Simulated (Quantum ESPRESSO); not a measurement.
# Grüneisen parameters and expansion of AlAs (F-43m), part 2 of 8

Wanted: mode Grüneisen parameters of AlAs and a free-energy fit over volumes.

Experimental results on record:
- heat capacity C_P per formula unit 45.8 J/mol/K and bulk modulus 77 GPa near room temperature (given in “High-Throughput Prediction of Finite-Temperature Properties using the Quasi-Harmonic Approximation”, 2016, arXiv:1603.06924)

Quantum ESPRESSO 7.5; DFT LDA, scalar-relativistic, plane waves, GBRV ultrasoft pseudopotentials.

So far. Step 2 (Probe on a coarse mesh): The start is under -0.95 GPa at this level and looks like an insulator or semiconductor on this mesh.

## 3. Finding the static equilibrium

Phonons are second derivatives about a minimum, so cell and atoms are relaxed first, inside the symmetry of the start.

Contents of relax.in:

```
&control
   calculation = 'vc-relax'
   prefix = 'x'
   outdir = './tmp'
   pseudo_dir = './pseudo'
   tprnfor = .true.
   tstress = .true.
   forc_conv_thr = 2.0d-05
   etot_conv_thr = 1.0d-07
   nstep = 40
/
&system
   ibrav = 0
   nat = 2
   ntyp = 2
   ecutwfc = 40.0
   ecutrho = 240.0
   occupations = 'fixed'
   nbnd = 6
/
&electrons
   conv_thr = 1.0d-11
   mixing_beta = 0.7
   electron_maxstep = 100
/
&ions
/
&cell
   press_conv_thr = 0.1
/
ATOMIC_SPECIES
 Al     26.9815  Al.upf
 As     74.9216  As.upf
CELL_PARAMETERS angstrom
     0.000000000    2.830400000    2.830400000
     2.830400000    0.000000000    2.830400000
     2.830400000    2.830400000    0.000000000
ATOMIC_POSITIONS crystal
 Al     0.000000000   0.000000000   0.000000000
 As     0.250000000   0.250000000   0.250000000
K_POINTS automatic
 6 6 6 0 0 0
```

Started as:

```sh
> OMP_NUM_THREADS=1 mpirun -n 8 pw.x -nk 8 -in relax.in > relax.out
```

The program printed:

```text
[banner, memory and clock lines left out]
Program PWSCF v.7.5

     Message from routine setup:
     using ibrav=0 with symmetry is DISCOURAGED, use correct ibrav instead

     G-vector sticks info

     bravais-lattice index     =            0
     lattice parameter (alat)  =       7.5642  a.u.
     unit-cell volume          =     306.0343 (a.u.)^3
     number of atoms/cell      =            2
     number of atomic types    =            2
     number of electrons       =         8.00
     number of Kohn-Sham states=            6
     kinetic-energy cutoff     =      40.0000  Ry
     charge density cutoff     =     240.0000  Ry
     scf convergence threshold =      1.0E-11
     mixing beta               =       0.7000
     number of iterations used =            8  plain     mixing
     energy convergence thresh.=      1.0E-07
     force convergence thresh. =      2.0E-05
     press convergence thresh. =      1.0E-01
     Exchange-correlation= SLA  PZ   NOGX NOGC
                           (   1   1   0   0   0   0   0)
     nstep                     =           40

     celldm(1)=   7.564177  celldm(2)=   0.000000  celldm(3)=   0.000000
     celldm(4)=   0.000000  celldm(5)=   0.000000  celldm(6)=   0.000000

     crystal axes: (cart. coord. in units of alat)
               a(1) = (   0.000000   0.707107   0.707107 )
               a(2) = (   0.707107   0.000000   0.707107 )
               a(3) = (   0.707107   0.707107   0.000000 )

     reciprocal axes: (cart. coord. in units 2 pi/alat)
               b(1) = ( -0.707107  0.707107  0.707107 )
               b(2) = (  0.707107 -0.707107  0.707107 )
               b(3) = (  0.707107  0.707107 -0.707107 )

     PseudoPot. # 1 for Al read from file:
     ./pseudo/Al.upf
     Pseudo is Ultrasoft + core correction, Zval =  3.0
     Using radial grid of  893 points,  3 beta functions with:
                l(1) =   0
                l(2) =   1
                l(3) =   2
     Q(r) pseudized with  8 coefficients,  rinner =    0.900   0.900   0.900
                                                       0.900   0.900

     PseudoPot. # 2 for As read from file:
     ./pseudo/As.upf
     Pseudo is Ultrasoft + core correction, Zval =  5.0
     Using radial grid of  875 points,  6 beta functions with:
                l(1) =   0
                l(2) =   0
                l(3) =   1
                l(4) =   1
                l(5) =   2
                l(6) =   2
     Q(r) pseudized with  8 coefficients,  rinner =    1.300   1.300   1.300
                                                       1.300   1.300

     atomic species   valence    mass     pseudopotential
     Al                3.00    26.98150     Al( 1.00)
     As                5.00    74.92160     As( 1.00)

     24 Sym. Ops. (no inversion) found

   Cartesian axes

     site n.     atom                  positions (alat units)
         1        Al     tau(   1) = (   0.0000000   0.0000000   0.0000000  )
         2        As     tau(   2) = (   0.3535534   0.3535534   0.3535534  )

     number of k points=    16
                       cart. coord. in units 2pi/alat
        k(    1) = (   0.0000000   0.0000000   0.0000000), wk =   0.0092593
        k(    2) = (   0.1178511   0.1178511  -0.1178511), wk =   0.0740741
        k(    3) = (   0.2357023   0.2357023  -0.2357023), wk =   0.0740741
        k(    4) = (  -0.3535534  -0.3535534   0.3535534), wk =   0.0370370
        k(    5) = (   0.2357023   0.0000000  -0.0000000), wk =   0.0555556
        k(    6) = (   0.3535534   0.1178511  -0.1178511), wk =   0.2222222
        k(    7) = (  -0.2357023  -0.4714045   0.4714045), wk =   0.2222222
        k(    8) = (  -0.1178511  -0.3535534   0.3535534), wk =   0.2222222
        k(    9) = (   0.0000000  -0.2357023   0.2357023), wk =   0.1111111
        k(   10) = (   0.4714045   0.0000000  -0.0000000), wk =   0.0555556
        k(   11) = (  -0.1178511  -0.5892557   0.5892557), wk =   0.2222222
        k(   12) = (  -0.0000000  -0.4714045   0.4714045), wk =   0.1111111
        k(   13) = (  -0.7071068   0.0000000   0.0000000), wk =   0.0277778
        k(   14) = (  -0.2357023  -0.4714045   0.7071068), wk =   0.2222222
        k(   15) = (  -0.1178511  -0.3535534   0.5892557), wk =   0.2222222
        k(   16) = (  -0.7071068   0.2357023   0.0000000), wk =   0.1111111

     Dense  grid:    19195 G-vectors     FFT dimensions: (  40,  40,  40)

     Smooth grid:    10417 G-vectors     FFT dimensions: (  32,  32,  32)

     Initial potential from superposition of free atoms

     starting charge       7.9976, renormalised to       8.0000
     Starting wfcs are    8 randomized atomic wfcs

     per-process dynamical memory:    21.7 Mb

     Self-consistent Calculation

     iteration #  1     ecut=    40.00 Ry     beta= 0.70
     Davidson diagonalization with overlap
     ethr =  1.00E-02,  avg # of iterations =  3.0

     Threshold (ethr) on eigenvalues was too large:
     Diagonalizing with lowered threshold

     Davidson diagonalization with overlap
     ethr =  8.42E-04,  avg # of iterations =  1.1

     total energy              =     -46.50354043 Ry
     estimated scf accuracy    <       0.06849973 Ry

     iteration #  2     ecut=    40.00 Ry     beta= 0.70
     Davidson diagonalization with overlap
     ethr =  8.56E-04,  avg # of iterations =  2.0

     total energy              =     -46.51565823 Ry
     estimated scf accuracy    <       0.00869765 Ry

     iteration #  3     ecut=    40.00 Ry     beta= 0.70
     Davidson diagonalization with overlap
     ethr =  1.09E-04,  avg # of iterations =  2.8

     total energy              =     -46.51728727 Ry
     estimated scf accuracy    <       0.00028530 Ry

     iteration #  4     ecut=    40.00 Ry     beta= 0.70
     Davidson diagonalization with overlap
     ethr =  3.57E-06,  avg # of iterations =  4.1

     total energy              =     -46.51730178 Ry
     estimated scf accuracy    <       0.00001967 Ry

     iteration #  5     ecut=    40.00 Ry     beta= 0.70
     Davidson diagonalization with overlap
     ethr =  2.46E-07,  avg # of iterations =  2.9

     total energy              =     -46.51731000 Ry
     estimated scf accuracy    <       0.00000056 Ry

     iteration #  6     ecut=    40.00 Ry     beta= 0.70
     Davidson diagonalization with overlap
     ethr =  7.01E-09,  avg # of iterations =  5.8

     total energy              =     -46.51731151 Ry
     estimated scf accuracy    <       0.00000004 Ry

     iteration #  7     ecut=    40.00 Ry     beta= 0.70
     Davidson diagonalization with overlap
     ethr =  5.16E-10,  avg # of iterations =  3.1

[...]
Exchange-correlation= SLA  PZ   NOGX NOGC
                           (   1   1   0   0   0   0   0)

     celldm(1)=   7.564177  celldm(2)=   0.000000  celldm(3)=   0.000000
     celldm(4)=   0.000000  celldm(5)=   0.000000  celldm(6)=   0.000000

     crystal axes: (cart. coord. in units of alat)
               a(1) = (  -0.000000   0.704056   0.704056 )
               a(2) = (   0.704056   0.000000   0.704056 )
               a(3) = (   0.704056   0.704056  -0.000000 )

     reciprocal axes: (cart. coord. in units 2 pi/alat)
               b(1) = ( -0.710170  0.710170  0.710170 )
               b(2) = (  0.710170 -0.710170  0.710170 )
               b(3) = (  0.710170  0.710170 -0.710170 )

     PseudoPot. # 1 for Al read from file:
     ./pseudo/Al.upf
     Pseudo is Ultrasoft + core correction, Zval =  3.0
     Using radial grid of  893 points,  3 beta functions with:
                l(1) =   0
                l(2) =   1
                l(3) =   2
     Q(r) pseudized with  8 coefficients,  rinner =    0.900   0.900   0.900
                                                       0.900   0.900

     PseudoPot. # 2 for As read from file:
     ./pseudo/As.upf
     Pseudo is Ultrasoft + core correction, Zval =  5.0
     Using radial grid of  875 points,  6 beta functions with:
                l(1) =   0
                l(2) =   0
                l(3) =   1
                l(4) =   1
                l(5) =   2
                l(6) =   2
     Q(r) pseudized with  8 coefficients,  rinner =    1.300   1.300   1.300
                                                       1.300   1.300

     atomic species   valence    mass     pseudopotential
     Al                3.00    26.98150     Al( 1.00)
     As                5.00    74.92160     As( 1.00)

     24 Sym. Ops. (no inversion) found

   Cartesian axes

     site n.     atom                  positions (alat units)
         1        Al     tau(   1) = (   0.0000000   0.0000000   0.0000000  )
         2        As     tau(   2) = (   0.3520282   0.3520282   0.3520282  )

     number of k points=    16
                       cart. coord. in units 2pi/alat
[...]
k(    9) = (   0.0000000  -0.2367234   0.2367234), wk =   0.1111111
        k(   10) = (   0.4734469   0.0000000  -0.0000000), wk =   0.0555556
        k(   11) = (  -0.1183617  -0.5918086   0.5918086), wk =   0.2222222
        k(   12) = (  -0.0000000  -0.4734469   0.4734469), wk =   0.1111111
        k(   13) = (  -0.7101703  -0.0000000   0.0000000), wk =   0.0277778
        k(   14) = (  -0.2367234  -0.4734469   0.7101703), wk =   0.2222222
        k(   15) = (  -0.1183617  -0.3550852   0.5918086), wk =   0.2222222
        k(   16) = (  -0.7101703   0.2367234   0.0000000), wk =   0.1111111

     Dense  grid:    18907 G-vectors     FFT dimensions: (  40,  40,  40)

     Smooth grid:    10369 G-vectors     FFT dimensions: (  32,  32,  32)

     Initial potential from superposition of free atoms

     starting charge       7.9976, renormalised to       8.0000
     Starting wfcs are    8 randomized atomic wfcs

     per-process dynamical memory:    29.3 Mb

     Self-consistent Calculation

[...]
total energy              =     -46.51742724 Ry
[...]
iteration #  5     ecut=    40.00 Ry     beta= 0.70
     Davidson diagonalization with overlap
     ethr =  1.34E-07,  avg # of iterations =  3.6

     total energy              =     -46.51743261 Ry
     estimated scf accuracy    <       0.00000030 Ry

     iteration #  6     ecut=    40.00 Ry     beta= 0.70
     Davidson diagonalization with overlap
     ethr =  3.72E-09,  avg # of iterations =  5.4

     total energy              =     -46.51743304 Ry
     estimated scf accuracy    <       0.00000005 Ry

     iteration #  7     ecut=    40.00 Ry     beta= 0.70
     Davidson diagonalization with overlap
     ethr =  6.54E-10,  avg # of iterations =  3.2

     total energy              =     -46.51743306 Ry
     estimated scf accuracy    <       0.00000001 Ry

     iteration #  8     ecut=    40.00 Ry     beta= 0.70
     Davidson diagonalization with overlap
     ethr =  1.61E-10,  avg # of iterations =  2.3

     total energy              =     -46.51743306 Ry
     estimated scf accuracy    <          1.4E-09 Ry

     iteration #  9     ecut=    40.00 Ry     beta= 0.70
     Davidson diagonalization with overlap
     ethr =  1.69E-11,  avg # of iterations =  2.8

     total energy              =     -46.51743306 Ry
     estimated scf accuracy    <          7.1E-12 Ry

     iteration # 10     ecut=    40.00 Ry     beta= 0.70
     Davidson diagonalization with overlap
     ethr =  1.00E-13,  avg # of iterations =  8.6

     total energy              =     -46.51743307 Ry
     estimated scf accuracy    <          2.9E-13 Ry

     iteration # 11     ecut=    40.00 Ry     beta= 0.70
     Davidson diagonalization with overlap
     ethr =  1.00E-13,  avg # of iterations =  1.0

     total energy              =     -46.51743307 Ry
     estimated scf accuracy    <          2.2E-13 Ry

     iteration # 12     ecut=    40.00 Ry     beta= 0.70
     Davidson diagonalization with overlap
     ethr =  1.00E-13,  avg # of iterations =  1.0

     End of self-consistent calculation

          k = 0.0000 0.0000 0.0000 (  1243 PWs)   bands (ev):

[...]
k = 0.1184 0.1184-0.1184 (  1303 PWs)   bands (ev):

[...]
k = 0.2367 0.2367-0.2367 (  1284 PWs)   bands (ev):

[...]
k =-0.3551-0.3551 0.3551 (  1308 PWs)   bands (ev):

[...]
k = 0.2367 0.0000-0.0000 (  1307 PWs)   bands (ev):

[...]
k = 0.3551 0.1184-0.1184 (  1296 PWs)   bands (ev):

[...]
k =-0.2367-0.4734 0.4734 (  1286 PWs)   bands (ev):

[...]
k =-0.1184-0.3551 0.3551 (  1287 PWs)   bands (ev):

[...]
k = 0.0000-0.2367 0.2367 (  1305 PWs)   bands (ev):

[...]
k = 0.4734 0.0000-0.0000 (  1283 PWs)   bands (ev):

[...]
k =-0.1184-0.5918 0.5918 (  1292 PWs)   bands (ev):

[...]
k =-0.0000-0.4734 0.4734 (  1292 PWs)   bands (ev):

    -5.3887  -0.3812   1.1349   3.1841   7.2470  11.0416

          k =-0.7102-0.0000 0.0000 (  1298 PWs)   bands (ev):

    -5.2503  -0.7636   2.5324   2.5324   6.0625   6.9366

          k =-0.2367-0.4734 0.7102 (  1294 PWs)   bands (ev):

    -5.7566   0.0364   1.9606   3.0619   8.3522   9.2426

          k =-0.1184-0.3551 0.5918 (  1280 PWs)   bands (ev):

    -5.3882  -0.4546   1.4976   2.6709   8.6246   9.2704

          k =-0.7102 0.2367 0.0000 (  1290 PWs)   bands (ev):

    -5.2248  -0.5190   1.7415   1.9879   7.8428   8.7958

     highest occupied, lowest unoccupied level (ev):     4.7574    6.0625

!    total energy              =     -46.51743307 Ry
     estimated scf accuracy    <          5.0E-14 Ry

     The total energy is the sum of the following terms:
     one-electron contribution =       4.13925628 Ry
     hartree contribution      =       1.62688883 Ry
     xc contribution           =     -35.38941275 Ry
     ewald contribution        =     -16.89416542 Ry

     convergence has been achieved in  12 iterations

     Forces acting on atoms (cartesian axes, Ry/au):

     atom    1 type  1   force =    -0.00000000   -0.00000000    0.00000000
     atom    2 type  2   force =    -0.00000000    0.00000000    0.00000000

     Total force =     0.000000     Total SCF correction =     0.000000

     Computing stress (Cartesian axis) and pressure

          total   stress  (Ry/bohr**3)                   (kbar)     P=       -0.01
  -0.00000008   0.00000000   0.00000000           -0.01        0.00        0.00
   0.00000000  -0.00000008   0.00000000            0.00       -0.01        0.00
   0.00000000   0.00000000  -0.00000008            0.00        0.00       -0.01

     XML data file, charge density, pseudopotentials, collected wavefunctions
```

It took 4.1 s on 8 MPI ranks of Arm Neoverse V1, shared host; 32 s of CPU time.

Relaxation path:

```csv
step,energy less that of the first step (eV),largest force (eV/Å),volume (Å³)
1,0.0000,0.0000,45.35
2,-0.0011,0.0000,45.13
3,-0.0017,0.0000,44.80
4,-0.0017,0.0000,44.77
5,-0.0017,0.0000,44.77
6,-0.0017,0.0000,44.77
```

```csv
"conventional cell, symmetrised",before,after,change
a (Å),5.661,5.636,-0.4 %
b (Å),5.661,5.636,-0.4 %
c (Å),5.661,5.636,-0.4 %
volume (Å³/atom),22.67,22.38,-1.3 %
```

Final coordinates:

```
CELL_PARAMETERS angstrom
0.00000 2.81819 2.81819
2.81819 0.00000 2.81819
2.81819 2.81819 0.00000
ATOMIC_POSITIONS crystal
Al 0.00000 0.00000 0.00000
As 0.25000 0.25000 0.25000
```

Numbers from this step:

* volume per atom: 22.38 Å³
* pressure: -0.001 GPa
* gap on the k-mesh: 1.305 eV

After the last step pw.x solved the final cell once more on a basis chosen for it, which moves the energy without moving the atoms.

(Continued in part 3 of 8.)

[Logs are printed without paths, hosts, clocks, repeated set-up lines and the standing remarks that a program may print on its own settings, such as how far it seeks lower states.]

[Hosts, paths, dates, database ids (printed as entryN), source tags and the programs' standing remarks are cut or masked in the printed files.]

[A step with changed settings may run another functional than the one named; its input shows which.]

[Of the runs on displaced cells, only some may be shown.]
